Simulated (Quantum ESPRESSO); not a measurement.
# MoP (P-6m2): coupling and resistivity with EPW, part 5 of 5

Wanted: λ, Tc and ρ(T) of MoP (P-6m2) from Quantum ESPRESSO and EPW.

Quantum ESPRESSO 7.5; DFT LDA, scalar-relativistic, plane waves, PseudoDojo 0.4.1 norm-conserving pseudopotentials.

So far, coupling constant λ: step 8 (coupling and Tc: fine k 16×16×14, q 8×8×7, width 0.15 eV, window 0.61 eV) 0.298; step 11 (coupling and Tc: fine k 26×26×22, q 13×13×11, width 0.1 eV, window 0.41 eV) 0.270; step 12 (coupling and Tc: fine k 26×26×22, q 13×13×11, width 0.05 eV, window 0.3 eV) 0.278. Also resistivity at 300 K (μΩ cm): step 9 (resistivity: fine k 20×20×16, q 10×10×8, adaptive width …) 12.2; step 10 (fine q mesh 16×16×14, fine mesh 16×16×14, window 0.05 eV) 10.1.

### Step 13. Coupling and Tc: fine k 32×32×28, q 16×16×14, width 0.1 eV, window 0.41 eV

The sum is repeated with other meshes, delta width and window to test it.

The input, a2f-4.in:

```
--
&inputepw
   prefix = 'x'
   outdir = './tmp'
   dvscf_dir = './save'
   elph = .true.
   etf_mem = 1
   nbndsub = 10
   bands_skipped = 'exclude_bands = 1-4'
   use_ws = .true.
   vme = 'wannier'
   asr_typ = 'crystal'
   nk1 = 8
   nk2 = 8
   nk3 = 6
   nq1 = 4
   nq2 = 4
   nq3 = 3
   amass(1) = 95.95
   amass(2) = 30.9738
   epwwrite = .false.
   epwread = .true.
   wannierize = .false.
   nkf1 = 32
   nkf2 = 32
   nkf3 = 28
   nqf1 = 16
   nqf2 = 16
   nqf3 = 14
   mp_mesh_k = .true.
   ephwrite = .true.
   eliashberg = .true.
   liso = .true.
   limag = .true.
   tc_linear = .true.
   tc_linear_solver = 'lapack'
   fsthick = 0.41
   degaussw = 0.1
   degaussq = 0.5
   nqstep = 500
   muc = 0.13
   wscut = 0.3
   nsiter = 500
   nstemp = 7
   temps = 0.5 1.0 2.0 4.0 8.0 16.0 32.0
/
```

Run with:

```sh
$ OMP_NUM_THREADS=1 mpirun -n 8 epw.x -nk 8 -in a2f-4.in > a2f-4.out
```

Log:

```text
[the first part of the log is left out]
            Electron smearing (eV) =    0.100000000000000D+00
                 Fermi window (eV) =    0.410000000000000D+00
     Finish writing .ephmat files
     ===================================================================
     Memory usage:  VmHWM =        60Mb
                   VmPeak =       536Mb
     ===================================================================
     Finish writing dos file x.dos
     Finish writing phdos files x.phdos and x.phdos_proj
     ===================================================================
     Solve isotropic Eliashberg equations
     ===================================================================
     Finish reading freq file
                  Fermi level (eV) =     1.7780509166E+01
     DOS(states/spin/eV/Unit Cell) =     3.5976302046E-01
            Electron smearing (eV) =     1.0000000000E-01
                 Fermi window (eV) =     4.1000000000E-01
     Nr irreducible k-points within the Fermi shell =       920 out of      2805
           2 bands within the Fermi window
     Finish reading egnv file
     Max nr of q-points =      1156
     Finish reading ikmap files
     Start reading .ephmat files
     Finish reading .ephmat files
     a2f file is not found to estimate initial gap: calculating a2f files
     Finish reading a2f file
     Electron-phonon coupling strength =    0.2640030
     Estimated Tc using McMillan expression =   0.0025 K for muc =   0.1300
     Estimated Tc using Allen-Dynes modified McMillan expression =   0.0025 K
     Estimated Tc using SISSO machine learning model =   0.0029 K
     Estimated w_log =  29.6952 meV
     Estimated BCS superconducting gap using McMillan Tc =   0.0004 meV
     WARNING WARNING WARNING
     The code may crash since tempsmin =    0.500 K is larger than McMillan Tc =     0.002 K
     Start: Solving (isotropic) linearized Eliashberg equation with solver = lapack
     For the first Temp.    0.50  K
       Total number of frequency points nsiw(     1) =   1108
       Cutoff frequency wscut =     0.3001
     Superconducting transition temp. Tc is the one which has Max. eigenvalue close to 1
      -----------------------------------------------------------------
             Temp.       Max.         nsiw     wscut    Nr. of iters
             (K)       eigenvalue    (itemp)   (eV)      to Converge
      -----------------------------------------------------------------
             0.50      0.6392448     1108      0.3001        1
             1.00      0.5473227      554      0.3002        1
             2.00      0.4558393      277      0.3005        1
             4.00      0.3652800      139      0.3021        1
             8.00      0.2750919       69      0.3010        1
            16.00      0.1880194       35      0.3075        1
            32.00      0.1031059       17      0.3032        1
      -----------------------------------------------------------------
     Finish: Solving (isotropic) linearized Eliashberg equation
```

It took 10 min on 8 MPI ranks of Arm Neoverse V2, shared host.

This step gave:

```yaml
coupling_constant_lambda: 0.2640
log_mean_phonon_energy_omega_log: 29.70 meV
density_of_states_at_the_fermi_level: 0.3598 states/eV a spin and cell
```

A2F against phonon energy; read off at these points:

```csv
phonon energy (meV),a2F
0.1,0
1.6,0
3.7,9.0e-4
5.2,0.0013
6.7,0.0018
8.7,0.0037
10.2,0.0049
11.8,0.0057
13.8,0.0181
15.3,0.0239
17.3,0.0427
18.8,0.0729
20.4,0.0785
22.4,0.197
22.9,0.288
23.9,0.172
25.4,0.153
27.4,0.103
29.0,0.240
30.5,0.0521
32.0,0.0807
32.5,0.0776
34.0,0.0087
35.5,0.007
37.6,3.0e-4
39.1,0.0016
40.6,0.0046
42.6,0.032
44.1,0.0573
45.6,0.143
47.7,0.208
48.7,0.223
49.2,0.198
51.2,0.148
52.2,0.287
52.7,0.274
54.2,0.201
56.3,0.0347
57.8,0.0016
59.3,0
61.3,0
62.8,0
```

Tc lies where the eigenvalue is 1; mu* = 0.13. Eigenvalue against temperature:

```csv
T (K),largest eigenvalue of the linearised gap equation
0.5,0.6392
1,0.5473
2,0.4558
4,0.3653
8,0.2751
16,0.188
32,0.1031
```

λ = 0.264 and ħω_log = 29.7 meV, against 0.278 and 29.4 with fine k 26×26×22, q 13×13×11, width 0.05 eV (-5 % in λ). The eigenvalue stays under 1 down to 0.5 K.

### Step 14. Outcome

```
Wannier functions, band error                                                  : 10 functions; 8 meV r.m.s.
coupling constant λ, fine k 32×32×28, q 16×16×14, width 0.1 eV, window 0.41 eV : 0.264
ħω_log                                                                         : 29.7 meV
Tc at μ* = 0.13, Allen–Dynes                                                   : 0.0025 K
resistivity at 300 K, 20×20×16                                                 : 12.2 μΩ cm, unsound
```

In words: Step 12: The most distinct maxima of the a2F lie at 22.9, 28.9, 48.7 and 52.2 meV, the highest at 52.2 meV. Step 13: Twice the integral of α²F/ω over this curve gives λ = 0.27, half of it from below 27.9 meV. Step 13: Distinct peaks of the a2F stand at 22.9, 29.0, 48.7 and 52.2 meV; the one at 22.9 meV is strongest. On the finest meshes run, MoP (P-6m2) has λ = 0.26 and an unconverged phonon-limited resistivity of 12.2 μΩ cm at 300 K. The resistivity rests on one fine mesh, a coarse one, and its convergence is untested: it is no result for this metal. On the finest mesh the adaptive width still reaches 0.56 eV against a window of 0.32 eV; the window, which cuts off final states, was not widened. N(E_F) runs from 0.34 to 0.42 states/eV a spin over these sums; λ is quoted for fine k 32×32×28, q 16×16×14, width 0.1 eV, and it is not converged. The relaxed volume lies -3.1 % from the database entry, which shifts the phonons and with them λ and ρ. Over the sums on sound settings, λ spans 0.264 to 0.298, and the Allen–Dynes Tc 0.0025 to 0.025 K. Between 150 and 500 K the resistivity rises by a factor of 2.45, against 3.33 for a straight line through the origin; phonon scattering should fall faster than that line on cooling, so the temperature dependence is not converged. At 300 K the components are 13.1, 13.1 and 10.3 μΩ cm (xx, yy, zz); the mean is quoted. The Sommerfeld coefficient follows from γ = (π²/3) k_B² N(E_F)(1 + λ), with twice the density of states a spin that EPW reads on the fine mesh at this width. The q mesh of ph.x (4×4×3), the k mesh and smearing of the ground state (8×8×9) and EPW's coarse k mesh (8×8×6) were not varied. Only scattering by harmonic phonons counts; impurities, grain boundaries and thermal expansion are left out, and μ* is typed.

Comparison with the measured values:

| quantity | measured | k 16×16×14, 0.15 eV | k 26×26×22, 0.1 eV | k 26×26×22, 0.05 eV | k 32×32×28, 0.1 eV |
| --- | --- | --- | --- | --- | --- |
| Sommerfeld coefficient γ (per mole of MoP) (mJ/(mol K²)) | 2.37 | 2.58 (+9.0 %) | 2.01 (-15.2 %) | 2.39 (+0.7 %) | 2.14 (-9.5 %) |

Measured values from pmc:6554310 (2019).

**Verdict.** For the Sommerfeld coefficient γ, of the levels listed nearest comes k 26×26×22, 0.05 eV (+0.7 %, good agreement) and farthest k 26×26×22, 0.1 eV (-15.2 %, fair agreement). Limits of convergence are named above.

[The logs of pw.x and epw.x are selected lines.]

[Logs are printed without paths, hosts, clocks, repeated set-up lines and the standing remarks that a program may print on its own settings, such as how far it seeks lower states.]

[Hosts, paths, dates, database ids (printed as entryN), source tags and the programs' standing remarks are cut or masked in the printed files.]
